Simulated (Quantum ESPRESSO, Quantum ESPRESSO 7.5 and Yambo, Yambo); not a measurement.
# ZrS2 (P-3m1): G0W0 with Yambo, start to end

How does a plane-wave GW calculation on ZrS2 (P-3m1) run from the first input to the gap?

Main program and level: Quantum ESPRESSO 7.5 and Yambo 5.3.0; PBE and many-body steps on it, plane waves.

**Experimental background.**

- Gap 1.68 eV: fundamental indirect gap, quoted from earlier experiment; bulk crystal (quoted in “Stress-Tuned Optical Transitions in Layered 1T-MX2 (M= Hf, Zr, Sn; X= S, Se) Crystals”, 2022, arxiv:2210.12074).

**1. The starting structure**

Symmetry: P-3m1, No. 164, trigonal system. Conventional cell: a = 3.691 Å, b = 3.691 Å, c = 6.041 Å, α = 90.00°, β = 90.00°, γ = 120.00°. Zr has 6 S at 2.57 Å nearest. Nearest to S lie 3 Zr at 2.57 Å. Farther neighbours and most contacts between anions are not listed.

The cell and positions are those that the Materials Project relaxed with its own functionals (PBE, PBE+U or r2SCAN), kept fixed.

**2. Ground state**

This step: Quantum ESPRESSO 7.5; DFT, PBE, plane waves, norm-conserving pseudopotentials.

The ground-state density comes first.

Contents of pw.in:

```
&control
  calculation = 'scf'
  prefix = 'x'
  outdir = 'o'
  pseudo_dir = 'pseudo'
/
&system
  ibrav = 0
  nat = 3
  ntyp = 2
  ecutwfc = 58.0
  nbnd = 17
  force_symmorphic = .true.
/
&electrons
  conv_thr = 1e-10
  electron_maxstep = 80
  mixing_beta = 0.5
/
ATOMIC_SPECIES
  Zr 91.224 Zr.upf
  S 32.06 S.upf
CELL_PARAMETERS angstrom
  3.6913825498 0.0000000000 0.0000000000
  -1.8456912749 3.1968310632 0.0000000000
  0.0000000000 0.0000000000 6.0410770100
ATOMIC_POSITIONS crystal
  Zr 0.0000000000 0.0000000000 0.0000000000
  S 0.6666666667 0.3333333333 0.7620900300
  S 0.3333333333 0.6666666667 0.2379099700
K_POINTS automatic
  6 6 4 0 0 0
```

Command:

```console
OMP_NUM_THREADS=1 mpirun -n 4 pw.x -nk 4 -in pw.in > pw.out
```

The log of the run:

```text
Program PWSCF v.7.5 starts

     This program is part of the open-source Quantum ESPRESSO suite
     for quantum simulation of materials; please cite
         "P. Giannozzi et al., J. Phys.:Condens. Matter 21 395502 (2009);
         "P. Giannozzi et al., J. Phys.:Condens. Matter 29 465901 (2017);
         "P. Giannozzi et al., J. Chem. Phys. 152 154105 (2020);
     in publications or presentations arising from this work. More details at
     Message from routine setup:
     using ibrav=0 with symmetry is DISCOURAGED, use correct ibrav instead

     G-vector sticks info

     bravais-lattice index     =            0
     lattice parameter (alat)  =       6.9757  a.u.
     unit-cell volume          =     481.0827 (a.u.)^3
     number of atoms/cell      =            3
     number of atomic types    =            2
     number of electrons       =        24.00
     number of Kohn-Sham states=           17
     kinetic-energy cutoff     =      58.0000  Ry
     charge density cutoff     =     232.0000  Ry
     scf convergence threshold =      1.0E-10
     mixing beta               =       0.5000
     number of iterations used =            8  plain     mixing
     Exchange-correlation= PBE
                           (   1   4   3   4   0   0   0)

     celldm(1)=   6.975702  celldm(2)=   0.000000  celldm(3)=   0.000000
     celldm(4)=   0.000000  celldm(5)=   0.000000  celldm(6)=   0.000000

     crystal axes: (cart. coord. in units of alat)
               a(1) = (   1.000000   0.000000   0.000000 )
               a(2) = (  -0.500000   0.866025   0.000000 )
               a(3) = (   0.000000   0.000000   1.636535 )

     reciprocal axes: (cart. coord. in units 2 pi/alat)
               b(1) = (  1.000000  0.577350 -0.000000 )
               b(2) = (  0.000000  1.154701  0.000000 )
               b(3) = (  0.000000 -0.000000  0.611047 )
     Pseudo is Norm-conserving + core correction, Zval = 12.0
     Generated using ONCVPSP code by D. R. Hamann
     Using radial grid of 1622 points,  6 beta functions with:
     Pseudo is Norm-conserving + core correction, Zval =  6.0
     Generated using ONCVPSP code by D. R. Hamann
     Using radial grid of 1146 points,  6 beta functions with:
     Zr               12.00    91.22400     Zr( 1.00)
     S                 6.00    32.06000     S ( 1.00)

     12 Sym. Ops., with inversion, found

   Cartesian axes

     site n.     atom                  positions (alat units)
         1        Zr     tau(   1) = (   0.0000000   0.0000000   0.0000000  )
         2        S      tau(   2) = (   0.5000000   0.2886751   1.2471871  )
         3        S      tau(   3) = (  -0.0000000   0.5773503   0.3893480  )

     number of k points=    24
                       cart. coord. in units 2pi/alat
        k(    1) = (   0.0000000   0.0000000   0.0000000), wk =   0.0138889
        k(    2) = (   0.0000000   0.0000000   0.1527618), wk =   0.0277778
        k(    3) = (   0.0000000   0.0000000  -0.3055235), wk =   0.0138889
        k(    4) = (   0.0000000   0.1924501   0.0000000), wk =   0.0833333
        k(    5) = (   0.0000000   0.1924501   0.1527618), wk =   0.0833333
        k(    6) = (   0.0000000   0.1924501  -0.3055235), wk =   0.0833333
        k(    7) = (   0.0000000   0.3849002   0.0000000), wk =   0.0833333
        k(    8) = (   0.0000000   0.3849002   0.1527618), wk =   0.0833333
        k(    9) = (   0.0000000   0.3849002  -0.3055235), wk =   0.0833333
        k(   10) = (   0.0000000  -0.5773503   0.0000000), wk =   0.0416667
     [... 12 further rows ...]
        k(   23) = (   0.0000000   0.3849002  -0.1527618), wk =   0.0833333
        k(   24) = (  -0.1666667   0.4811252  -0.1527618), wk =   0.1666667

     Dense  grid:    28651 G-vectors     FFT dimensions: (  36,  36,  60)

     Initial potential from superposition of free atoms

     starting charge      23.9976, renormalised to      24.0000
     Starting wfcs are   18 randomized atomic wfcs

     per-process dynamical memory:    28.1 Mb

     Self-consistent Calculation

     iteration #  1     ecut=    58.00 Ry     beta= 0.50

     Threshold (ethr) on eigenvalues was too large:
     Diagonalizing with lowered threshold

     total energy              =    -145.67525709 Ry
     estimated scf accuracy    <       0.20901673 Ry

     iteration #  2     ecut=    58.00 Ry     beta= 0.50

     total energy              =    -145.70442290 Ry
     estimated scf accuracy    <       0.09304371 Ry

     iteration #  3     ecut=    58.00 Ry     beta= 0.50

     total energy              =    -145.72834994 Ry
     estimated scf accuracy    <       0.01932147 Ry

     iteration #  4     ecut=    58.00 Ry     beta= 0.50

     total energy              =    -145.73063866 Ry
     estimated scf accuracy    <       0.00108359 Ry

     iteration #  5     ecut=    58.00 Ry     beta= 0.50

     total energy              =    -145.73077656 Ry
     estimated scf accuracy    <       0.00033441 Ry

     iteration #  6     ecut=    58.00 Ry     beta= 0.50

     total energy              =    -145.73081999 Ry
     estimated scf accuracy    <       0.00000647 Ry

     iteration #  7     ecut=    58.00 Ry     beta= 0.50

     total energy              =    -145.73082376 Ry
     estimated scf accuracy    <       0.00000258 Ry

     iteration #  8     ecut=    58.00 Ry     beta= 0.50

     total energy              =    -145.73082390 Ry
     estimated scf accuracy    <       0.00000053 Ry

     iteration #  9     ecut=    58.00 Ry     beta= 0.50

     total energy              =    -145.73082399 Ry
     estimated scf accuracy    <       0.00000001 Ry

     iteration # 10     ecut=    58.00 Ry     beta= 0.50

     total energy              =    -145.73082399 Ry
     estimated scf accuracy    <          5.0E-09 Ry

     iteration # 11     ecut=    58.00 Ry     beta= 0.50

     total energy              =    -145.73082399 Ry
     estimated scf accuracy    <          3.1E-10 Ry

     iteration # 12     ecut=    58.00 Ry     beta= 0.50

     total energy              =    -145.73082399 Ry
     estimated scf accuracy    <          1.6E-10 Ry

     iteration # 13     ecut=    58.00 Ry     beta= 0.50

     End of self-consistent calculation

          k = 0.0000 0.0000 0.0000 (  3633 PWs)   bands (ev):

   -42.5191 -20.5768 -20.4289 -20.4289  -6.0855  -4.6907   2.2840   3.7141
     3.7141   6.3994   6.3994   6.4410   8.0688   8.0688   8.9109  11.4832
    11.4833

          k = 0.0000 0.0000 0.1528 (  3598 PWs)   bands (ev):

   -42.5191 -20.5769 -20.4288 -20.4288  -6.0028  -4.8235   2.6438   3.7276
     3.7276   5.7143   6.3504   6.3504   8.0561   8.0561   9.1164  11.6219
    11.6219

          k = 0.0000 0.0000-0.3055 (  3616 PWs)   bands (ev):

   -42.5191 -20.5773 -20.4288 -20.4288  -5.8994  -4.9753   3.1707   3.7414
     3.7414   4.9202   6.3023   6.3023   8.0432   8.0432   9.2256  11.7687
    11.7687

          k = 0.0000 0.1925 0.0000 (  3585 PWs)   bands (ev):

     [... further k-points ...]

     highest occupied, lowest unoccupied level (ev):     6.4410    7.5104

!    total energy              =    -145.73082399 Ry
     estimated scf accuracy    <          7.3E-13 Ry

     The total energy is the sum of the following terms:
     one-electron contribution =     -55.21019482 Ry
     hartree contribution      =      35.42546201 Ry
     xc contribution           =     -32.72898944 Ry
     ewald contribution        =     -93.21710175 Ry

     convergence has been achieved in  13 iterations

     XML data file, charge density, pseudopotentials, collected wavefunctions

=------------------------------------------------------------------------------=
   JOB DONE.
=------------------------------------------------------------------------------=
```

Wall time 9.4 s (4 MPI ranks of Arm Neoverse V1, shared host); peak memory 0.26 GiB.

This step gave:

```yaml
total_energy: -1982.7689 eV
gap: 1.069 eV
k_of_the_valence_top: 0, 0, 0
k_of_the_conduction_bottom: 0, -0.5, -0.5
least_direct_gap: 1.628 eV
```

The gap is indirect, with the least direct gap 0.56 eV higher.

**3. Bands along the symmetry lines**

Levels along a band path, at the cheap level, show where the edges lie and whether the meshes to come will hold them.

Contents of pw.in:

```
&control
  calculation = 'bands'
  prefix = 'x'
  outdir = 'o'
  pseudo_dir = 'pseudo'
/
&system
  ibrav = 0
  nat = 3
  ntyp = 2
  ecutwfc = 58.0
  nbnd = 18
  force_symmorphic = .true.
/
&electrons
  conv_thr = 1e-9
  electron_maxstep = 80
  diago_full_acc = .true.
  diago_thr_init = 5e-6
/
ATOMIC_SPECIES
  Zr 91.224 Zr.upf
  S 32.06 S.upf
CELL_PARAMETERS angstrom
  3.6913825498 0.0000000000 0.0000000000
  -1.8456912749 3.1968310632 0.0000000000
  0.0000000000 0.0000000000 6.0410770100
ATOMIC_POSITIONS crystal
  Zr 0.0000000000 0.0000000000 0.0000000000
  S 0.6666666667 0.3333333333 0.7620900300
  S 0.3333333333 0.6666666667 0.2379099700
K_POINTS crystal
  75
  0.00000000 0.00000000 0.00000000 1
  0.06250000 0.00000000 0.00000000 1
  0.12500000 0.00000000 0.00000000 1
  0.18750000 0.00000000 0.00000000 1
  0.25000000 0.00000000 0.00000000 1
  0.31250000 0.00000000 0.00000000 1
  0.37500000 0.00000000 0.00000000 1
  0.43750000 0.00000000 0.00000000 1
  0.50000000 0.00000000 0.00000000 1
  0.47916667 0.04166667 0.00000000 1
  0.45833333 0.08333333 0.00000000 1
  0.43750000 0.12500000 0.00000000 1
  0.41666666 0.16666666 0.00000000 1
  0.39583333 0.20833333 0.00000000 1
  0.37500000 0.25000000 0.00000000 1
  0.35416666 0.29166666 0.00000000 1
  0.33333333 0.33333333 0.00000000 1
  0.29166666 0.29166666 0.00000000 1
  0.25000000 0.25000000 0.00000000 1
  0.20833333 0.20833333 0.00000000 1
  0.16666666 0.16666666 0.00000000 1
  0.12500000 0.12500000 0.00000000 1
  0.08333333 0.08333333 0.00000000 1
  0.04166667 0.04166667 0.00000000 1
  0.00000000 0.00000000 0.00000000 1
  0.00000000 0.00000000 0.06250000 1
  0.00000000 0.00000000 0.12500000 1
  0.00000000 0.00000000 0.18750000 1
  0.00000000 0.00000000 0.25000000 1
  0.00000000 0.00000000 0.31250000 1
  0.00000000 0.00000000 0.37500000 1
  0.00000000 0.00000000 0.43750000 1
  0.00000000 0.00000000 0.50000000 1
  0.06250000 0.00000000 0.50000000 1
  0.12500000 0.00000000 0.50000000 1
  0.18750000 0.00000000 0.50000000 1
  0.25000000 0.00000000 0.50000000 1
  0.31250000 0.00000000 0.50000000 1
  0.37500000 0.00000000 0.50000000 1
  0.43750000 0.00000000 0.50000000 1
  0.50000000 0.00000000 0.50000000 1
  0.47916667 0.04166667 0.50000000 1
  0.45833333 0.08333333 0.50000000 1
  0.43750000 0.12500000 0.50000000 1
  0.41666666 0.16666666 0.50000000 1
  0.39583333 0.20833333 0.50000000 1
  0.37500000 0.25000000 0.50000000 1
  0.35416666 0.29166666 0.50000000 1
  0.33333333 0.33333333 0.50000000 1
  0.29166666 0.29166666 0.50000000 1
  0.25000000 0.25000000 0.50000000 1
  0.20833333 0.20833333 0.50000000 1
  0.16666666 0.16666666 0.50000000 1
  0.12500000 0.12500000 0.50000000 1
  0.08333333 0.08333333 0.50000000 1
  0.04166667 0.04166667 0.50000000 1
  0.00000000 0.00000000 0.50000000 1
  0.50000000 0.00000000 0.50000000 1
  0.50000000 0.00000000 0.43750000 1
  0.50000000 0.00000000 0.37500000 1
  0.50000000 0.00000000 0.31250000 1
  0.50000000 0.00000000 0.25000000 1
  0.50000000 0.00000000 0.18750000 1
  0.50000000 0.00000000 0.12500000 1
  0.50000000 0.00000000 0.06250000 1
  0.50000000 -0.00000000 0.00000000 1
  0.33333333 0.33333333 0.50000000 1
  0.33333333 0.33333333 0.43750000 1
  0.33333333 0.33333333 0.37500000 1
  0.33333333 0.33333333 0.31250000 1
  0.33333333 0.33333333 0.25000000 1
  0.33333333 0.33333333 0.18750000 1
  0.33333333 0.33333333 0.12500000 1
  0.33333333 0.33333333 0.06250000 1
  0.33333333 0.33333333 0.00000000 1
```

The log of the run:

```text
[banner, memory and clock lines left out]
Program PWSCF v.7.5 starts

     Atomic positions and unit cell read from directory:
     o/x.save/

     Message from routine setup:
     using ibrav=0 with symmetry is DISCOURAGED, use correct ibrav instead

     G-vector sticks info

     bravais-lattice index     =            0
     lattice parameter (alat)  =       6.9757  a.u.
     unit-cell volume          =     481.0827 (a.u.)^3
     number of atoms/cell      =            3
     number of atomic types    =            2
     number of electrons       =        24.00
     number of Kohn-Sham states=           18
     kinetic-energy cutoff     =      58.0000  Ry
     charge density cutoff     =     232.0000  Ry
     Exchange-correlation= PBE
                           (   1   4   3   4   0   0   0)

     celldm(1)=   6.975702  celldm(2)=   0.000000  celldm(3)=   0.000000
     celldm(4)=   0.000000  celldm(5)=   0.000000  celldm(6)=   0.000000

     crystal axes: (cart. coord. in units of alat)
               a(1) = (   1.000000   0.000000   0.000000 )
               a(2) = (  -0.500000   0.866025   0.000000 )
               a(3) = (   0.000000   0.000000   1.636535 )

     reciprocal axes: (cart. coord. in units 2 pi/alat)
               b(1) = (  1.000000  0.577350 -0.000000 )
               b(2) = (  0.000000  1.154701  0.000000 )
               b(3) = (  0.000000 -0.000000  0.611047 )
     Pseudo is Norm-conserving + core correction, Zval = 12.0
     Generated using ONCVPSP code by D. R. Hamann
     Using radial grid of 1622 points,  6 beta functions with:
     Pseudo is Norm-conserving + core correction, Zval =  6.0
     Generated using ONCVPSP code by D. R. Hamann
     Using radial grid of 1146 points,  6 beta functions with:
     Zr               12.00    91.22400     Zr( 1.00)
     S                 6.00    32.06000     S ( 1.00)

     12 Sym. Ops., with inversion, found

   Cartesian axes

     site n.     atom                  positions (alat units)
         1        Zr     tau(   1) = (   0.0000000   0.0000000   0.0000000  )
         2        S      tau(   2) = (   0.5000000   0.2886751   1.2471871  )
         3        S      tau(   3) = (  -0.0000000   0.5773503   0.3893480  )

     number of k points=    75
                       cart. coord. in units 2pi/alat
        k(    1) = (   0.0000000   0.0000000   0.0000000), wk =   0.0266667
        k(    2) = (   0.0625000   0.0360844   0.0000000), wk =   0.0266667
        k(    3) = (   0.1250000   0.0721688   0.0000000), wk =   0.0266667
[...]
[... 63 further rows ...]
        k(   74) = (   0.3333333   0.5773503   0.0381904), wk =   0.0266667
        k(   75) = (   0.3333333   0.5773503   0.0000000), wk =   0.0266667

     Dense  grid:    28651 G-vectors     FFT dimensions: (  36,  36,  60)

     The potential is recalculated from file :
     o/x.save/charge-density

     Starting wfcs are   18 randomized atomic wfcs

     Band Structure Calculation

     End of band structure calculation

          k = 0.0000 0.0000 0.0000 (  3633 PWs)   bands (ev):

   -42.5191 -20.5768 -20.4289 -20.4289  -6.0855  -4.6907   2.2840   3.7141
     3.7141   6.3994   6.3994   6.4410   8.0688   8.0688   8.9109  11.4832
    11.4832  12.2539

          k = 0.0625 0.0361 0.0000 (  3615 PWs)   bands (ev):

   -42.5184 -20.5747 -20.4383 -20.4309  -6.0457  -4.7010   2.3372   3.6700
[...]
11.4636  12.4344

          k = 0.1250 0.0722 0.0000 (  3585 PWs)   bands (ev):

[...]
11.4327  12.9104

[...]
k = 0.3333 0.5774 0.0382 (  3576 PWs)   bands (ev):

[...]
11.4981  14.3450

          k = 0.3333 0.5774 0.0000 (  3576 PWs)   bands (ev):

   -42.4995 -20.5972 -20.5972 -20.5164  -4.8498  -4.8498   3.1773   3.2247
     3.2247   4.5111   4.5111   5.0699   8.6787   9.6648   9.6648  11.4796
    11.4796  14.3281

     XML data file, pseudopotentials, collected wavefunctions
```

The job ended after 8.5 s (4 MPI ranks; peak memory 0.22 GiB; 33 s of CPU time).

This step gave:

```yaml
gap: 1.023 eV
k_of_the_valence_top: 0.125, 0, 0
k_of_the_conduction_bottom: 0.5, 0, 0.5
least_direct_gap: 1.628 eV
```

The gap is 1.023 eV, −0.046 eV from the run before at this level.

Electronic bands along the path, in eV, zero at the top of the highest filled band:

```csv
point,band 9,band 10,band 11,band 12,band 13,band 14,band 15,band 16
Γ,-2.77,-0.09,-0.09,-0.05,1.58,1.58,2.42,5.00
halfway,-2.49,-2.42,-0.98,-0.36,1.49,2.70,3.02,4.84
M,-2.45,-2.35,-1.65,-1.17,1.19,3.23,3.49,5.67
halfway,-2.28,-2.11,-2.02,-1.46,1.86,3.17,3.26,5.02
K,-3.26,-1.98,-1.98,-1.42,2.19,3.18,3.18,4.99
halfway,-2.88,-2.19,-1.59,-0.46,1.93,2.45,3.32,4.43
Γ,-2.77,-0.09,-0.09,-0.05,1.58,1.58,2.42,5.00
halfway,-2.76,-0.77,-0.14,-0.14,1.57,1.57,2.63,5.13
A,-2.75,-1.57,-0.18,-0.18,1.56,1.56,2.74,5.28
halfway,-2.51,-2.06,-0.97,-0.66,1.41,2.74,3.30,4.44
L,-2.56,-2.20,-0.97,-0.79,1.02,3.23,3.49,5.29
halfway,-2.30,-2.24,-1.72,-1.08,1.65,3.18,3.21,4.97
H,-3.04,-1.85,-1.75,-1.75,2.29,2.93,2.93,5.50
halfway,-2.48,-1.84,-1.63,-0.64,2.09,2.18,3.47,4.65
A,-2.75,-1.57,-0.18,-0.18,1.56,1.56,2.74,5.28
jump to L,-2.56,-2.20,-0.97,-0.79,1.02,3.23,3.49,5.29
halfway,-2.51,-2.23,-1.20,-1.07,1.12,3.23,3.49,5.47
M,-2.45,-2.35,-1.65,-1.17,1.19,3.23,3.49,5.67
jump to H,-3.04,-1.85,-1.75,-1.75,2.29,2.93,2.93,5.50
halfway,-3.19,-1.86,-1.86,-1.62,2.24,3.05,3.05,5.24
K,-3.26,-1.98,-1.98,-1.42,2.19,3.18,3.18,4.99
```

[end of part 1 of 3]

[Paths, hosts, dates, memory and timing lines, banners, echoed tables and standing remarks are left out of the program output.]

[Logs are printed without paths, hosts, clocks, repeated set-up lines and the standing remarks that a program may print on its own settings, such as how far it seeks lower states.]

[Runs of the session that timed out or met a known fault of the program may be left out.]

[Hosts, paths, dates, database ids (printed as entryN), source tags and the programs' standing remarks are cut or masked in the printed files.]
